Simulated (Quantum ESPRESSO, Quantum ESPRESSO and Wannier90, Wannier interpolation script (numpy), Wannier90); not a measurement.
# Turning the moments of TiAg

The moments of TiAg are set along different axes. Does the Hall vector follow them, and does its size change?

Calculated with Quantum ESPRESSO and Wannier90; PBE, plane waves, spinors with spin–orbit coupling; Wannier interpolation.

Most raw output is cut from this account.

## 1. Starting point

The structure is tetragonal, space group P4/mmm (No. 123). Conventional cell: a = 2.902 Å, b = 2.902 Å, c = 4.077 Å, α = 90.00°, β = 90.00°, γ = 90.00°. Nearest to Ti lie 8 Ag at 2.89 Å and 4 Ti at 2.90 Å. Nearest to Ag lie 8 Ti at 2.89 Å and 4 Ag at 2.90 Å. Farther neighbours are not listed.

The cell is taken from the Crystallography Open Database. 

## 2. Self-consistent run, Quantum ESPRESSO

Without spin–orbit coupling the anomalous Hall conductivity of a collinear magnet vanishes, so the run uses two-component states. It also sets the energy scale for the windows of the Wannier step. With the coupling on, the direction of the moments lowers the symmetry and decides which components may be finite.

Starting order: parallel moments, majority spin along (0.00, 0.00, 1.00).

The input, scf.in:

```
&control
  calculation = 'scf', prefix = 'w', outdir = './tmp', pseudo_dir = './pseudo'
/
&system
  ibrav = 0, nat = 2, ntyp = 2
  ecutwfc = 71
  occupations = 'smearing', smearing = 'fd', degauss = 0.003675
  nbnd = 55
  noncolin = .true., lspinorb = .true.
  starting_magnetization(1) = 0.125, angle1(1) = 0.0000, angle2(1) = 0.0000
/
&electrons
  conv_thr = 1e-09, mixing_beta = 0.4, mixing_mode = 'plain', electron_maxstep = 100
/
CELL_PARAMETERS angstrom
 2.90200000 0.00000000 0.00000000
 0.00000000 2.90200000 0.00000000
 0.00000000 0.00000000 4.07700000
ATOMIC_SPECIES
 Ti 1.0 Ti.upf
 Ag 1.0 Ag.upf
ATOMIC_POSITIONS crystal
 Ti 0.50000000 0.50000000 0.50000000
 Ag 0.00000000 0.00000000 0.00000000
K_POINTS automatic
 7 7 5 0 0 0
```

On the command line:

```sh
$ OMP_NUM_THREADS=1 mpirun -n 4 pw.x -nk 4 -in scf.in > scf.out
```

The job ended after 43 s (4 MPI ranks of Arm Neoverse V1, shared host).

Numbers from this step:

```
Fermi energy           : 15.64 eV
magnetization          : 0, 0, 1.05 μB
absolute magnetization : 1.05 μB
```

The run ends ferromagnetic, in the typed pattern.

## 3. States on the Wannier mesh

This interface needs every point of a uniform mesh, without symmetry, and many empty states for the outer window.

The input, nscf.in:

```
&control
  calculation = 'nscf', prefix = 'w', outdir = './tmp', pseudo_dir = './pseudo', verbosity = 'low'
/
&system
  ibrav = 0, nat = 2, ntyp = 2
  ecutwfc = 71
  occupations = 'smearing', smearing = 'fd', degauss = 0.003675
  nbnd = 90
  noncolin = .true., lspinorb = .true.
  starting_magnetization(1) = 0.125, angle1(1) = 0.0000, angle2(1) = 0.0000
  nosym = .true., noinv = .true.
/
&electrons
  conv_thr = 1e-09, mixing_beta = 0.4, mixing_mode = 'plain', electron_maxstep = 100, diago_full_acc = .true.
/
CELL_PARAMETERS angstrom
 2.90200000 0.00000000 0.00000000
 0.00000000 2.90200000 0.00000000
 0.00000000 0.00000000 4.07700000
ATOMIC_SPECIES
 Ti 1.0 Ti.upf
 Ag 1.0 Ag.upf
ATOMIC_POSITIONS crystal
 Ti 0.50000000 0.50000000 0.50000000
 Ag 0.00000000 0.00000000 0.00000000
K_POINTS crystal
100
 0.0000000000 0.0000000000 0.0000000000 0.01000000
 0.0000000000 0.0000000000 0.2500000000 0.01000000
 0.0000000000 0.0000000000 0.5000000000 0.01000000
 ... (the rest of the uniform mesh)
```

On the command line:

```sh
$ OMP_NUM_THREADS=1 mpirun -n 4 pw.x -nk 4 -in nscf.in > nscf.out
```

Elapsed: 2.4 min, on 4 MPI ranks; 9.7 min of CPU time.

## 4. The interface to Wannier90

Overlaps between neighbouring points give spreads and the position operator; the spin matrices serve the spin current.

The input, pw2wan.in:

```
&inputpp
  outdir = './tmp', prefix = 'w', seedname = 'w'
  write_mmn = .true., write_amn = .true., write_spn = .true., spn_formatted = .true.
/
```

On the command line:

```sh
$ OMP_NUM_THREADS=1 mpirun -n 4 pw2wannier90.x -in pw2wan.in > pw2wannier90.out
```

Run time: 36 s. Hardware: 4 MPI ranks.

## 5. Wannier90

The subspace is chosen for smoothness across the zone with the frozen states kept; with no localisation steps the functions are the projections of the trial orbitals on that subspace.

The input, w.win:

```
num_wann = 36
num_bands = 74
exclude_bands = 1-16
dis_win_max = 55.26
dis_froz_max = 18.64
dis_num_iter = 40
dis_conv_tol = 1e-7
dis_mix_ratio = 0.8
num_iter = 0
conv_tol = 1e-6
conv_window = 4
num_print_cycles = 50
guiding_centres = true
spinors = true
spn_formatted = true
write_u_matrices = true
begin projections
f=0.500000,0.500000,0.500000:s;p;d
f=0.000000,0.000000,0.000000:s;p;d
end projections
begin unit_cell_cart
ang
 2.90200000 0.00000000 0.00000000
 0.00000000 2.90200000 0.00000000
 0.00000000 0.00000000 4.07700000
end unit_cell_cart
begin atoms_frac
Ti 0.50000000 0.50000000 0.50000000
Ag 0.00000000 0.00000000 0.00000000
end atoms_frac
mp_grid = 5 5 4
begin kpoints
 0.0000000000 0.0000000000 0.0000000000
 0.0000000000 0.0000000000 0.2500000000
 0.0000000000 0.0000000000 0.5000000000
 ... (the rest of the uniform mesh)
end kpoints
```

On the command line:

```sh
$ OMP_NUM_THREADS=1 mpirun -n 4 wannier90.x w > wannier90.out
```

Wannier90's subspace iteration was stopped at its cap, which is common practice; the check of the interpolation is the first test of the model.

Read from the output:

```yaml
gauge_invariant_spread: 27.06 Å²
diagonal_spread: 5.18e-5 Å²
off_diagonal_spread: 19.86 Å²
total_spread: 46.92 Å²
```

Interpolated by postw90 (geninterp) along a path through the zone, the model misses the run's bands near the Fermi energy by 15 meV r.m.s. (72 meV at most).

## 6. Berry-phase sums

The Berry curvature peaks sharply where spin–orbit coupling splits states near the Fermi energy, so the sum is repeated on finer meshes, and a temperature smooths the occupation step.

A script takes Wannier90's subspace and gauge as they are, with no iterations of its own, and reads the exact spin matrices. Pairs of states closer than 0.02 eV are damped in the spin and orbital sums (the key broadening serves the optics alone). Meshes are rounded to multiples of the Wannier mesh, and the results are averaged over the point group, which imposes its zeros and equalities. The key l_leaves_out drops the listed p shells from the orbital operator. Vectors are given as (σ_yz, σ_zx, σ_xy). The axis is that of the majority spin, which the programs print as a positive magnetization (up less down electrons); the magnetic moment of electrons points against their spin, so papers that count along it give the other sign.

The input, berry.in:

```
seed = w
model = wannier90
reduce_mesh = true
fermi_energy = 15.63687
temperature = 300
threads = 4
electrons = 15
moments = 0.000 0.000 0.774  0.000 -0.000 0.065
meshes = 35 35 28  70 70 56  105 105 84
outer_window = 8.01 55.26
frozen_window = 8.01 18.64
l_leaves_out = 2 5  # p shells of the metals
broadening = 0.05
plane = -0.5 -0.0 -0.5  1 0 0  0 0 1
plane_points = 61
node_window = 0.2
node_mesh = 14
```

On the command line:

```sh
$ python berry.py berry.in
```

Elapsed: 2.3 min, on 4 threads; peak memory 0.45 GiB; 7.7 min of CPU time.

Counting electrons on the dense mesh moves the Fermi energy by +59 meV from the typed one; the mesh and smearing of the self-consistent run and the miss of the model all enter. All sums of the script use the moved value.

The model follows the run's bands within 1.5 eV of the Fermi energy to 15 meV r.m.s. and 72 meV at worst, inside the 50 and 400 meV that were set as limits.

On the meshes from coarse to fine the Hall conductivity along the spin axis at 300 K reads 10, 0 and 31 S/cm. The last step changes it by about 101 %, so the sum is not converged.

On the meshes from coarse to fine the spin Hall component z:xy at 300 K reads -14, -14 and -12 (hbar/e) S/cm. The value is small, and the last step changes it by about 1.

T = 300 K, mesh [105, 105, 84]. The anomalous Hall conductivity, xy by shift of the Fermi energy, zero at the neutral filling:

| shift of the Fermi energy (eV) | anomalous Hall conductivity, xy (S/cm) |
| --- | --- |
| -1.50 | -42.6 |
| -1.35 | -172 |
| -1.20 | -278 |
| -1.05 | -148 |
| -0.95 | 23.5 |
| -0.80 | 284 |
| -0.65 | 143 |
| -0.50 | 121 |
| -0.35 | 64.3 |
| -0.20 | 55 |
| -0.05 | 69.8 |
| 0.00 | 30.9 |
| 0.05 | 6.6 |
| 0.20 | 25.3 |
| 0.35 | 34.8 |
| 0.50 | 82 |
| 0.65 | 54.3 |
| 0.80 | -53.6 |
| 0.95 | -44.2 |
| 1.05 | 6.7 |
| 1.20 | 100 |
| 1.35 | 210 |
| 1.50 | 91.9 |

T = 300 K, mesh [105, 105, 84]. The spin Hall conductivity, z:xy by shift of the Fermi energy, zero at the neutral filling:

shift of the Fermi energy (eV), spin Hall conductivity, z:xy ((hbar/e) S/cm) and a bar from the least value:
```
    -1.50         62 ############
    -1.40         78 #############
    -1.30        121 #################
    -1.20        194 ######################
    -1.10        225 #########################
    -1.00        234 ##########################
    -0.90        264 ############################
    -0.80        289 ##############################
    -0.65        221 #########################
    -0.55        213 ########################
    -0.45        171 #####################
    -0.35        111 ################
    -0.25         45 ###########
    -0.15         20 #########
    -0.05          2 #######
     0.00        -12 ######
     0.05        -24 #####
     0.15        -36 ####
     0.25        -49 ###
     0.35        -43 ####
     0.45        -33 #####
     0.55        -48 ###
     0.65        -58 ###
     0.80         20 #########
     0.90         26 #########
     1.00        -32 #####
     1.10        -89 
     1.20        -90 
     1.30        -19 ######
     1.40        -34 ####
     1.50        -14 ######
```

## 7. Self-consistent run, Quantum ESPRESSO

The moments are set along another axis, and the chain is run anew.

Starting order: parallel moments, majority spin along (1.00, 0.00, 0.00).

Changes to scf.in since step 2:

```diff
@@ -9,3 +9,3 @@
   noncolin = .true., lspinorb = .true.
-  starting_magnetization(1) = 0.125, angle1(1) = 0.0000, angle2(1) = 0.0000
+  starting_magnetization(1) = 0.125, angle1(1) = 90.0000, angle2(1) = 0.0000
 /
```

On the command line:

```sh
$ OMP_NUM_THREADS=1 mpirun -n 4 pw.x -nk 4 -in scf.in > scf.out
```

Run time: 64 s. Hardware: 4 MPI ranks.

Numbers from this step:

```
Fermi energy           : 15.64 eV
magnetization          : 1.06, 0, 0 μB
absolute magnetization : 1.06 μB
```

The run ends ferromagnetic, in the typed pattern.

## 8. Wannier90

Wannier90 is run for this member, with no localisation steps.

w.win is that of step 5.

On the command line:

```sh
$ OMP_NUM_THREADS=1 mpirun -n 4 wannier90.x w > wannier90.out
```

Wannier90's subspace iteration was stopped at its cap, which is common practice; the check of the interpolation is the first test of the model.

Numbers from this step:

```
gauge-invariant spread : 27.06 Å²
diagonal spread        : 5.38e-5 Å²
off-diagonal spread    : 19.86 Å²
total spread           : 46.92 Å²
```

Interpolated by postw90 (geninterp) along a path through the zone, the model misses the run's bands near the Fermi energy by 16 meV r.m.s. (72 meV at most).

## 9. Interpolation on dense meshes

The same sums are made on Wannier90's model.

The input, berry.in:

```
seed = w
model = wannier90
reduce_mesh = true
fermi_energy = 15.63798
temperature = 300
threads = 4
electrons = 15
moments = 0.776 0.000 0.000  0.065 -0.000 -0.000
meshes = 25 25 20  55 55 44  85 85 68
outer_window = 8.01 55.26
frozen_window = 8.01 18.64
l_leaves_out = 2 5  # p shells of the metals
broadening = 0.05
plane = -0.5 -0.0 -0.5  1 0 0  0 0 1
plane_points = 61
node_window = 0.2
node_mesh = 14
```

On the command line:

```sh
$ python berry.py berry.in
```

The job ended after 1.9 min (4 threads; peak memory 0.46 GiB; 6.1 min of CPU time).

Counting electrons on the dense mesh moves the Fermi energy by +58 meV from the typed one; the mesh and smearing of the self-consistent run and the miss of the model all enter. All sums of the script use the moved value.

The model follows the run's bands within 1.5 eV of the Fermi energy to 16 meV r.m.s. and 72 meV at worst, inside the 50 and 400 meV that were set as limits.

On the meshes from coarse to fine the Hall conductivity along the spin axis at 300 K reads -182, -105 and -139 S/cm. The last step changes it by about 25 %, so the sum is not converged.

On the meshes from coarse to fine the spin Hall component x:yz at 300 K reads 32, -6 and 22 (hbar/e) S/cm. The value is small, and the last step changes it by about 28.

T = 300 K, mesh [85, 85, 68]. The anomalous Hall conductivity, yz by shift of the Fermi energy, zero at the neutral filling:

shift of the Fermi energy (eV), anomalous Hall conductivity, yz (S/cm) and a bar from the least value:
```
    -1.50       -107 #########
    -1.40       -169 ######
    -1.30         18 ################
    -1.20        199 #########################
    -1.10        296 ##############################
    -1.00        132 ######################
    -0.90         41 #################
    -0.80         93 ####################
    -0.65         79 ###################
    -0.55        121 #####################
    -0.45        121 #####################
    -0.35        113 #####################
    -0.25         91 ####################
    -0.15       -134 ########
    -0.05       -290 
     0.00       -139 ########
     0.05         -6 ###############
     0.15         11 ###############
     0.25         38 #################
     0.35         63 ##################
     0.45        -21 ##############
     0.55         53 ##################
     0.65        128 #####################
     0.80         60 ##################
     0.90         24 ################
     1.00        -43 #############
     1.10       -150 #######
     1.20        -55 ############
     1.30         91 ####################
     1.40        127 #####################
     1.50       -218 ####
```

T = 300 K, mesh [85, 85, 68]. Spin Hall conductivity, x:yz against shift of the Fermi energy, zero at the neutral filling:

shift of the Fermi energy (eV), spin Hall conductivity, x:yz ((hbar/e) S/cm) and a bar from the least value:
```
    -1.50        305 ##############################
    -1.35        310 ##############################
    -1.20        262 ##########################
    -1.05        196 ######################
    -0.95        147 ##################
    -0.80         70 ############
    -0.65         75 #############
    -0.50         73 #############
    -0.35         37 ##########
    -0.20          9 ########
    -0.05         41 ##########
     0.00         22 #########
     0.05         20 #########
     0.20         60 ############
     0.35        104 ###############
     0.50         73 #############
     0.65         54 ###########
     0.80       -100 
     0.95        -67 ##
     1.05        -21 ######
     1.20        -17 ######
     1.35        -20 ######
     1.50        -67 ##
```

## 10. The runs together

| run | Hall conductivity along the spin axis (S/cm) | miss along the path near the Fermi energy, r.m.s. (eV) | Hall vector (S/cm) |
| --- | --- | --- | --- |
| spin along (0.00, 0.00, 1.00) | 31 | 0.0153 | (0, 0, 31) |
| spin along (1.00, 0.00, 0.00) | -139 | 0.0155 | (-139, 0, 0) |

## 11. Results

```yaml
hall_conductivity_along_the_spin_axis_spin_along_0p00_0p00_1p00: 31 S/cm, in doubt
hall_conductivity_along_the_spin_axis_spin_along_1p00_0p00_0p00: -139 S/cm, in doubt
```

**Reading.** The part along the spin axis is 31 and -139 S/cm for the axes in turn, a spread of 122 % of the largest, against a last mesh step of up to 34 S/cm. In doubt for spin along (0.00, 0.00, 1.00): the Hall value (not converged in the mesh) and the spin Hall value (on the coarsest mesh the averaging over the point group removed a part that isn't small against it). In doubt for spin along (1.00, 0.00, 0.00): the Hall value (not converged in the mesh) and the spin Hall value (not converged in the mesh; on the coarsest mesh the averaging over the point group removed a part that isn't small against it). The free energy is lowest for spin along (1.00, 0.00, 0.00), by 0.056 meV a cell; on these meshes that difference is a rough guide at best. Only the intrinsic part is computed; wherever there are carriers, scattering adds side-jump and skew parts of either sign. The typed magnetic state was kept; it was not shown to be the lowest, and a real sample may order otherwise.

[Logs and program files are shortened in this print: banners, set-up blocks, solver, clock and traceback lines can be left out without a mark of their own.]

[Logs are printed without paths, hosts, clocks, repeated set-up lines and the standing remarks that a program may print on its own settings, such as how far it seeks lower states.]

[Hosts, paths, dates, database ids (printed as entryN), source tags and the programs' standing remarks are cut or masked in the printed files.]

[Where a cell is said to come from a database of computed structures, the database is the Materials Project.]

[Lattice constants of own cells that a recipe calls measured were typed without a cited source.]

[This study's Quantum ESPRESSO runs used version 7.5.]
